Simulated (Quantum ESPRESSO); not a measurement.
# KMnAs: non-collinear starts, part 2 of 2

Wanted: energies and final angles of several spin textures of KMnAs

Quantum ESPRESSO 7.5; LDA; plane waves with GBRV 1.5 LDA potentials, no spin-orbit coupling.

So far, absolute magnetization (μB): step 2 (start 1: collinear parallel) 7.98; step 3 (start 2: random 2) 7.89.

### 4. Start 3: two sublattices 90 degrees apart

Input file pw.in:

```
&CONTROL
  calculation = 'scf'
  prefix = 'pwscf'
  outdir = './tmp'
  pseudo_dir = './pseudo'
  disk_io = 'nowf'
/
&SYSTEM
  ibrav = 0
  celldm(1) = 8
  nat = 6
  ntyp = 4
  ecutwfc = 34
  ecutrho = 238
  nbnd = 78
  occupations = 'smearing'
  smearing = 'fd'
  degauss = 0.00999582
  noncolin = .true.
  starting_magnetization(1) = 0
  starting_magnetization(2) = 0.2333
  angle1(2) = 90
  angle2(2) = 0
  starting_magnetization(3) = 0.2333
  angle1(3) = 90
  angle2(3) = 90
  starting_magnetization(4) = 0
/
&ELECTRONS
  conv_thr = 1.2d-08
  electron_maxstep = 150
  mixing_beta = 0.3
/
ATOMIC_SPECIES
K      39.0983 k_lda_v1.4.uspp.F.UPF
Mn1    54.9380 mn_lda_v1.5.uspp.F.UPF
Mn2    54.9380 mn_lda_v1.5.uspp.F.UPF
As     74.9216 as_lda_v1.uspp.F.UPF
CELL_PARAMETERS alat
   1.0327039104112    0.0000000000000    0.0000000000000
   0.0000000000000    1.0327039104112    0.0000000000000
   0.0000000000000    0.0000000000000    1.8837335668688
ATOMIC_POSITIONS crystal
K       0.5000000000    0.0000000000    0.6528580000
K       0.0000000000    0.5000000000    0.3471420000
Mn1     0.5000000000    0.5000000000    0.0000000000
Mn2     0.0000000000    0.0000000000    0.0000000000
As      0.5000000000    0.0000000000    0.1707350000
As      0.0000000000    0.5000000000    0.8292650000
K_POINTS automatic
4 4 3 0 0 0
```

Started as:

```console
$ OMP_NUM_THREADS=1 mpirun -n 4 pw.x -nk 4 -in pw.in > pw.out
```

The program printed:

```text
     [... lines left out ...]
Program PWSCF v.7.5 starts
     [... lines left out ...]
     number of atoms/cell      =            6
     [... lines left out ...]
     number of electrons       =        58.00
     number of Kohn-Sham states=           78
     kinetic-energy cutoff     =      34.0000  Ry
     charge density cutoff     =     238.0000  Ry
     scf convergence threshold =      1.2E-08
     [... lines left out ...]
     Noncollinear calculation without spin-orbit
     [... lines left out ...]
      2 Sym. Ops. (no inversion) found
     [... lines left out ...]
     number of k points=    32  Fermi-Dirac smearing, width (Ry)=  0.0100
     [... lines left out ...]
     iteration # 25     ecut=    34.00 Ry     beta= 0.30
     [... lines left out ...]
     atom number    1 relative position :    0.5164   0.0000   1.2298
     [... lines left out ...]
     magnetization :          0.000010    0.000010    0.000000
     [... lines left out ...]
     atom number    2 relative position :    0.0000   0.5164   0.6539
     [... lines left out ...]
     magnetization :          0.000010    0.000010   -0.000000
     [... lines left out ...]
     atom number    3 relative position :    0.5164   0.5164   0.0000
     [... lines left out ...]
     magnetization :          2.501349   -2.496827   -0.000000
     [... lines left out ...]
     atom number    4 relative position :    0.0000   0.0000   0.0000
     [... lines left out ...]
     magnetization :         -2.499527    2.498302   -0.000000
     [... lines left out ...]
     atom number    5 relative position :    0.5164   0.0000   0.3216
     [... lines left out ...]
     magnetization :          0.000013   -0.000008    0.000000
     [... lines left out ...]
     atom number    6 relative position :    0.0000   0.5164   1.5621
     [... lines left out ...]
     magnetization :          0.000013   -0.000007    0.000000
     [... lines left out ...]
     the Fermi energy is     6.9245 ev
!    total energy              =    -615.99632457 Ry
     estimated scf accuracy    <          4.6E-09 Ry
     smearing contrib. (-TS)   =      -0.00503738 Ry
     [... lines left out ...]
     total magnetization       =     0.00     0.00    -0.00 Bohr mag/cell
     absolute magnetization    =     7.89 Bohr mag/cell
     convergence has been achieved in  25 iterations
```

Run time: 6.9 min. Hardware: 4 MPI ranks of Intel Xeon Platinum 8259CL at 2.50GHz (Skylake/Cascade Lake), shared host; peak memory 1 GiB.

Spin moment in the atom's sphere by atom:

```csv
atom,x (μB),y (μB),z (μB),size
K1,0.00,0.00,0.00,0.00
K2,0.00,0.00,0.00,0.00
Mn3,2.50,-2.50,0.00,3.53
Mn4,-2.50,2.50,0.00,3.53
As5,0.00,0.00,0.00,0.00
As6,0.00,0.00,0.00,0.00
```

Numbers from this step:

```yaml
smearing_term_ts: 0.06854 eV
magnetization: 0.002, 0.002, 0 μB
absolute_magnetization: 7.887 μB
final_state: antiferromagnetic
```

### 5. Start 4: random 1

pw.in, as its differences from that of step 4:

```diff
@@ -20,9 +20,10 @@
   starting_magnetization(1) = 0
-  starting_magnetization(2) = 0.2333
-  angle1(2) = 90
-  angle2(2) = 0
+  starting_magnetization(2) = 0.2334
+  angle1(2) = 167.133
+  angle2(2) = 56.167
   starting_magnetization(3) = 0.2333
-  angle1(3) = 90
-  angle2(3) = 90
+  angle1(3) = 106.92
+  angle2(3) = 130.166
   starting_magnetization(4) = 0
+  nosym = .true.
 /
```

The program printed:

```text
     [... lines left out ...]
Program PWSCF v.7.5 starts
     [... lines left out ...]
     number of atoms/cell      =            6
     [... lines left out ...]
     number of electrons       =        58.00
     number of Kohn-Sham states=           78
     kinetic-energy cutoff     =      34.0000  Ry
     charge density cutoff     =     238.0000  Ry
     scf convergence threshold =      1.2E-08
     [... lines left out ...]
     Noncollinear calculation without spin-orbit
     [... lines left out ...]
     No symmetry found
     [... lines left out ...]
     number of k points=    48  Fermi-Dirac smearing, width (Ry)=  0.0100
     [... lines left out ...]
     iteration # 30     ecut=    34.00 Ry     beta= 0.30
     [... lines left out ...]
     atom number    1 relative position :    0.5164   0.0000   1.2298
     [... lines left out ...]
     magnetization :         -0.000005    0.000008   -0.000012
     [... lines left out ...]
     atom number    2 relative position :    0.0000   0.5164   0.6539
     [... lines left out ...]
     magnetization :         -0.000005    0.000008   -0.000012
     [... lines left out ...]
     atom number    3 relative position :    0.5164   0.5164   0.0000
     [... lines left out ...]
     magnetization :          2.282972   -1.681779   -2.109795
     [... lines left out ...]
     atom number    4 relative position :    0.0000   0.0000   0.0000
     [... lines left out ...]
     magnetization :         -2.283924    1.683513    2.106986
     [... lines left out ...]
     atom number    5 relative position :    0.5164   0.0000   0.3216
     [... lines left out ...]
     magnetization :          0.000015   -0.000016    0.000002
     [... lines left out ...]
     atom number    6 relative position :    0.0000   0.5164   1.5621
     [... lines left out ...]
     magnetization :          0.000015   -0.000016    0.000003
     [... lines left out ...]
     the Fermi energy is     6.9245 ev
!    total energy              =    -615.99632494 Ry
     estimated scf accuracy    <       0.00000001 Ry
     smearing contrib. (-TS)   =      -0.00503615 Ry
     [... lines left out ...]
     total magnetization       =    -0.00     0.00    -0.00 Bohr mag/cell
     absolute magnetization    =     7.89 Bohr mag/cell
     convergence has been achieved in  30 iterations
```

Wall time 13 min (4 MPI ranks); peak memory 1.1 GiB; 51 min of CPU time.

Spin moment in the atom's sphere by atom:

```csv
atom,x (μB),y (μB),z (μB),size
K1,0.00,0.00,0.00,0.00
K2,0.00,0.00,0.00,0.00
Mn3,2.28,-1.68,-2.11,3.53
Mn4,-2.28,1.68,2.11,3.53
As5,0.00,0.00,0.00,0.00
As6,0.00,0.00,0.00,0.00
```

Read from the output:

```yaml
smearing_term_ts: 0.06852 eV
magnetization: -0.001, 0.002, -0.003 μB
absolute_magnetization: 7.888 μB
final_state: antiferromagnetic
```

### 6. Ranking

Textures, by row:

```csv
start,final state,energy over the lowest (meV a seeded atom),smallest moment (μB),largest moment (μB),net moment (μB a cell),angles to the first moment (degrees)
collinear parallel,ferromagnetic,334.9,3.469,3.469,7.726,0
random 2,antiferromagnetic,0,3.534,3.534,0.00385,180
two sublattices 90 degrees apart,antiferromagnetic,0.002585,3.534,3.534,0.0027,180
random 1,antiferromagnetic,0,3.534,3.534,0.003828,180
```

### 7. Results

| Quantity | Value |
| --- | --- |
| lowest start | random 2, two sublattices 90 degrees apart and random 1 |
| its final state | antiferromagnetic |
| its moments | 3.53 μB |
| its net moment | 0.00385 μB a cell |

**Reading.** No finished start ends non-collinear. The mesh is coarse, so differences of some ten meV can be noise where moments are itinerant. Without spin–orbit coupling only the angles between moments matter. The cell holds only so many moments, so longer spirals cannot form in it. Energies are free energies at an electronic temperature of 1580 K, which lowers moments and differences where the moments are itinerant. The cutoff lies under the 40 Ry that these files are usually run at.

[Logs and program files are shortened in this print: banners, set-up blocks, solver, clock and traceback lines can be left out without a mark of their own.]

[Logs are printed without paths, hosts, clocks, repeated set-up lines and the standing remarks that a program may print on its own settings, such as how far it seeks lower states.]

[Hosts, paths, dates, database ids (printed as entryN), source tags and the programs' standing remarks are cut or masked in the printed files.]

[Where a cell is said to come from a database of computed structures, the database is the Materials Project.]
